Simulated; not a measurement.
**LiGeN (P6_3mc): G0W0 against the exchange fraction of its start**

How do the start's gap and the G0W0 gap of LiGeN (P6_3mc) follow the exact-exchange fraction?

Program: an electronic-structure code. Level of theory: G0W0 on a series of starts, plane waves, PAW. Results are calculated unless marked as measured.

Most raw output is cut from this account.

**1. Set-up**

Symmetry: P6_3mc, No. 186, hexagonal system. The conventional cell has a = 3.012 Å, b = 3.012 Å, c = 9.419 Å, α = 90.00°, β = 90.00°, γ = 120.00°. Nearest to Li lie 3 N at 2.18 Å. Nearest to Ge lie 3 N at 2.00 Å. Nearest to N lie 3 Ge at 2.00 Å and 3 Li at 2.18 Å. Farther neighbours and most contacts between anions are not listed.

The cell and positions are those that the Materials Project relaxed with its own functionals (PBE, PBE+U or r2SCAN), kept fixed.

**2. Start PBE**

Now the one-shot GW correction: screening in the RPA, then the self-energy of the levels asked for. This step takes PAW set soft_1 files.

This step: G0W0 on PBE, plane waves, PAW; PAW set soft_1.

Contents of input.yaml:

```yaml
crystal:
  lattice:
    - [3.0124085355, 0.0, 0.0]
    - [-1.5062042677, 2.6088223183, 0.0]
    - [0.0, 0.0, 9.419459]
  atoms:
    - { symbol: Li, position: [0.66666667, 0.33333333, 0.743392] }
    - { symbol: Li, position: [0.33333333, 0.66666667, 0.243392] }
    - { symbol: Ge, position: [0.0, 0.0, 0.498023] }
    - { symbol: Ge, position: [0.0, 0.0, 0.998023] }
    - { symbol: "N", position: [0.33333333, 0.66666667, 0.603223] }
    - { symbol: "N", position: [0.66666667, 0.33333333, 0.103223] }
kpoints:
  mp_grid: { grid: [6, 6, 2] }
hamiltonian:
  xc: pbe
  pseudopotentials: { kind: paw, paw: { folder: soft_1 } }
scf:
  occupations: { method: fixed }
gw:
  n_empty_bands: 308
  ecut_chi: 150.0
  qp_bands: [v2, c2]
  qp_kpoints: band_edges
  screening: { model: contour_deformation }
```

The run is started by

```bash
dft run input.yaml --threads 2 --pin off --max-ram 92160MiB --backend cuda --events-out ev --progress --plain --runs-dir out --devices 1 --max-vram 13GiB
```

Elapsed: 18 s, on 1 × NVIDIA H100 80GB HBM3 (shared by 6 runs) with 2 threads of AMD EPYC 7R13 (Zen 3), shared host; peak memory 1.4 GiB.

Numbers from this step:

| Item | Value |
| --- | --- |
| bands summed | 330 |
| RPA ε∞ on this mesh (eigenvalues) | 5.782, 8.545, 8.545 |
| plane waves in the screening matrix | 289 |
| q-points in the mesh | 72 |
| G0W0 gap on the mesh | 2.137 eV |
| k of the valence top | 0.1667, 0.1667, 0 |
| k of the conduction bottom | 0, -0.5, 0 |
| starting gap on the mesh | 1.467 eV |
| Z at the valence top | 0.7421 |
| Z at the conduction bottom | 0.7747 |
| least direct G0W0 gap on the computed points | 3.278 eV |

The gap on the mesh goes from 1.47 eV to 2.14 eV, a correction of +0.67 eV. Between the two edge states, bare exchange in place of the xc potential would open the gap by 6.01 eV, and correlation takes back 5.34 eV.

**3. Start PBE with 15 % screened exact exchange**

The share of exact exchange in the start is moved, to follow start and result together. These starts are built on PBE, whatever the semilocal base run was.

This step: G0W0 on PBE with a share 0.15 of screened exact exchange (omega 0.2078 1/A), plane waves, PAW; PAW set soft_1.

input.yaml, as its differences from that of step 2:

```diff
@@ -15,3 +15,6 @@
 hamiltonian:
-  xc: pbe
+  xc:
+    exchange: pbe
+    correlation: pbe
+    exx: { coeff: 0.15, omega: 0.2078 }
   pseudopotentials: { kind: paw, paw: { folder: soft_1 } }
```

Run time: 35 s. Hardware: 1 × NVIDIA H100 80GB HBM3 (shared by 6 runs) with 2 threads; peak memory 1.7 GiB.

This step gave:

- bands summed: 330
- RPA ε∞ on this mesh (eigenvalues): 5.017, 7.308, 7.308
- plane waves in the screening matrix: 289
- q-points in the mesh: 72
- G0W0 gap on the mesh: 2.372 eV
- k of the valence top: 0.1667, 0.1667, 0
- k of the conduction bottom: 0, -0.5, 0
- starting gap on the mesh: 1.915 eV
- Z at the valence top: 0.7612
- Z at the conduction bottom: 0.7920
- least direct G0W0 gap on the computed points: 3.510 eV

Against the run with 6×6×2 mesh, 308 empty bands, screening to 150 eV, PAW set soft_1 files on PBE, the gap moves by +0.23 eV, while the start moved by +0.45 eV.

**4. Start PBE with 20 % screened exact exchange**

This step: G0W0 on PBE with a share 0.2 of screened exact exchange (omega 0.2078 1/A), plane waves, PAW; PAW set soft_1.

input.yaml, as its differences from that of step 3:

```diff
@@ -18,3 +18,3 @@
     correlation: pbe
-    exx: { coeff: 0.15, omega: 0.2078 }
+    exx: { coeff: 0.2, omega: 0.2078 }
   pseudopotentials: { kind: paw, paw: { folder: soft_1 } }
```

The job ended after 48 s (1 × NVIDIA H100 80GB HBM3 (shared by 6 runs) with 2 threads; peak memory 1.8 GiB; 58 s of CPU time).

This step gave:

| Quantity | Value |
| --- | --- |
| bands summed | 330 |
| RPA ε∞ on this mesh (eigenvalues) | 4.809, 6.967, 6.967 |
| plane waves in the screening matrix | 289 |
| G0W0 gap on the mesh | 2.449 eV |
| k of the valence top | 0.1667, 0.1667, 0 |
| k of the conduction bottom | 0, -0.5, 0 |
| starting gap on the mesh | 2.072 eV |
| least direct G0W0 gap on the computed points | 3.584 eV |

Against the run with 6×6×2 mesh, 308 empty bands, screening to 150 eV, PAW set soft_1 files on PBE with 15 % screened exact exchange, the gap moves by +0.08 eV, while the start moved by +0.16 eV.

**5. Start PBE with 40 % screened exact exchange**

This step: G0W0 on PBE with a share 0.4 of screened exact exchange (omega 0.2078 1/A), plane waves, PAW; PAW set soft_1.

input.yaml, as its differences from that of step 4:

```diff
@@ -18,3 +18,3 @@
     correlation: pbe
-    exx: { coeff: 0.2, omega: 0.2078 }
+    exx: { coeff: 0.4, omega: 0.2078 }
   pseudopotentials: { kind: paw, paw: { folder: soft_1 } }
```

Elapsed: 64 s, on 1 × NVIDIA H100 80GB HBM3 (shared by 6 runs) with 2 threads; peak memory 1.7 GiB; 78 s of CPU time.

This step gave:

```yaml
bands_summed: 330
rpa_eps_infinity_on_this_mesh_eigenvalues: 4.141, 5.863, 5.863
plane_waves_in_the_screening_matrix: 289
g0w0_gap_on_the_mesh: 2.750 eV
k_of_the_valence_top: 0.1667, 0.1667, 0
k_of_the_conduction_bottom: 0, -0.5, 0
starting_gap_on_the_mesh: 2.645 eV
least_direct_g0w0_gap_on_the_computed_points: 3.873 eV
```

Against the run with 6×6×2 mesh, 308 empty bands, screening to 150 eV, PAW set soft_1 files on PBE with 20 % screened exact exchange, the gap moves by +0.30 eV, while the start moved by +0.57 eV.

**6. Start PBE with 50 % screened exact exchange**

This step: G0W0 on PBE with a share 0.5 of screened exact exchange (omega 0.2078 1/A), plane waves, PAW; PAW set soft_1.

input.yaml, as its differences from that of step 5:

```diff
@@ -18,3 +18,3 @@
     correlation: pbe
-    exx: { coeff: 0.4, omega: 0.2078 }
+    exx: { coeff: 0.5, omega: 0.2078 }
   pseudopotentials: { kind: paw, paw: { folder: soft_1 } }
```

It took 48 s on 1 × NVIDIA H100 80GB HBM3 (shared by 6 runs) with 2 threads; peak memory 1.7 GiB.

This step gave:

```yaml
bands_summed: 330
rpa_eps_infinity_on_this_mesh_eigenvalues: 3.882, 5.430, 5.430
plane_waves_in_the_screening_matrix: 289
g0w0_gap_on_the_mesh: 2.896 eV
k_of_the_valence_top: 0.1667, 0.1667, 0
k_of_the_conduction_bottom: 0, -0.5, 0
starting_gap_on_the_mesh: 2.929 eV
least_direct_g0w0_gap_on_the_computed_points: 4.012 eV
```

Against the run with 6×6×2 mesh, 308 empty bands, screening to 150 eV, PAW set soft_1 files on PBE with 40 % screened exact exchange, the gap moves by +0.15 eV, while the start moved by +0.28 eV.

**7. Start PBE with 60 % screened exact exchange**

This step: G0W0 on PBE with a share 0.6 of screened exact exchange (omega 0.2078 1/A), plane waves, PAW; PAW set soft_1.

input.yaml, as its differences from that of step 6:

```diff
@@ -18,3 +18,3 @@
     correlation: pbe
-    exx: { coeff: 0.5, omega: 0.2078 }
+    exx: { coeff: 0.6, omega: 0.2078 }
   pseudopotentials: { kind: paw, paw: { folder: soft_1 } }
```

It took 48 s on 1 × NVIDIA H100 80GB HBM3 (shared by 6 runs) with 2 threads; peak memory 1.7 GiB.

This step gave:

```
bands summed                                 : 330
RPA ε∞ on this mesh (eigenvalues)            : 3.658, 5.058, 5.058
plane waves in the screening matrix          : 289
G0W0 gap on the mesh                         : 3.040 eV
k of the valence top                         : 0.1667, 0.1667, 0
k of the conduction bottom                   : 0, -0.5, 0
starting gap on the mesh                     : 3.223 eV
least direct G0W0 gap on the computed points : 4.147 eV
```

Against the run with 6×6×2 mesh, 308 empty bands, screening to 150 eV, PAW set soft_1 files on PBE with 50 % screened exact exchange, the gap moves by +0.14 eV, while the start moved by +0.29 eV.

**8. The series**

All with 6×6×2 mesh, 308 empty bands, screening to 150 eV, PAW set soft_1 files. The hybrids mix exact exchange into PBE, at short range alone; the row at zero is PBE. Times are wall times on 1 × NVIDIA H100 80GB HBM3 (shared by 6 runs) with 2 threads of AMD EPYC 7R13 (Zen 3), shared host, good to a factor of about two.

```tsv
exact-exchange fraction	starting gap (eV)	G0W0 gap (eV)	shift (eV)	mean RPA ε∞	time
0	1.47	2.14	+0.67	7.62	18 s
0.15	1.92	2.37	+0.46	6.54	35 s
0.2	2.07	2.45	+0.38	6.25	48 s
0.4	2.65	2.75	+0.10	5.29	64 s
0.5	2.93	2.90	−0.03	4.91	48 s
0.6	3.22	3.04	−0.18	4.59	48 s
```

How the two edges are built up, in eV (the quasiparticle level is the starting level plus Σx plus Σc less Vxc):

```tsv
run	edge	start	Σx	Σc	Vxc	Z	QP
PBE	valence top	7.58	-18.33	2.09	-15.73	0.74	7.07
PBE	conduction bottom	9.04	-9.63	-3.25	-13.04	0.77	9.21
PBE with 60 % screened exact exchange	valence top	6.05	-18.05	1.71	-16.76	0.81	6.47
PBE with 60 % screened exact exchange	conduction bottom	9.48	-8.30	-3.21	-11.54	0.83	9.51
```

For a hybrid start, Vxc holds its share of exact exchange. Where G0W0 reorders the edges (PBE with 60 % screened exact exchange), the two states listed lie further apart at the start than the starting gap.

**9. Summary of results**

| Quantity | Value |
| --- | --- |
| PBE | start 1.47 eV, G0W0 2.14 eV |
| PBE with 15 % screened exact exchange | start 1.92 eV, G0W0 2.37 eV |
| PBE with 20 % screened exact exchange | start 2.07 eV, G0W0 2.45 eV |
| PBE with 40 % screened exact exchange | start 2.65 eV, G0W0 2.75 eV |
| PBE with 50 % screened exact exchange | start 2.93 eV, G0W0 2.90 eV |
| PBE with 60 % screened exact exchange | start 3.22 eV, G0W0 3.04 eV |
| known limits | not at the basis limit; no spin-orbit coupling |

What this shows: From 0 to 0.6 the starting gap changes by +1.76 eV and the G0W0 gap by +0.90 eV, while the mean ε∞ goes from 7.62 to 4.59. At 0.5 the correction is only −0.03 eV: that start nearly reproduces itself. Bands and cutoff are finite, so the gap is not at the basis limit. The miss can reach some tenths of an eV and take either sign; the mesh is an error of its own. The many-body steps are scalar-relativistic: spin-orbit coupling is not in them.

[Paths, hosts, dates, memory and timing lines, banners, echoed tables and standing remarks are left out of the program output.]

[Logs are printed without paths, hosts, clocks, repeated set-up lines and the standing remarks that a program may print on its own settings, such as how far it seeks lower states.]

[Runs of the session that timed out or met a known fault of the program may be left out.]

[Cells called generated may have been cut or substituted from an entry of the Crystallography Open Database or the Materials Project.]

[Hosts, paths, dates, database ids (printed as entryN), source tags and the programs' standing remarks are cut or masked in the printed files.]
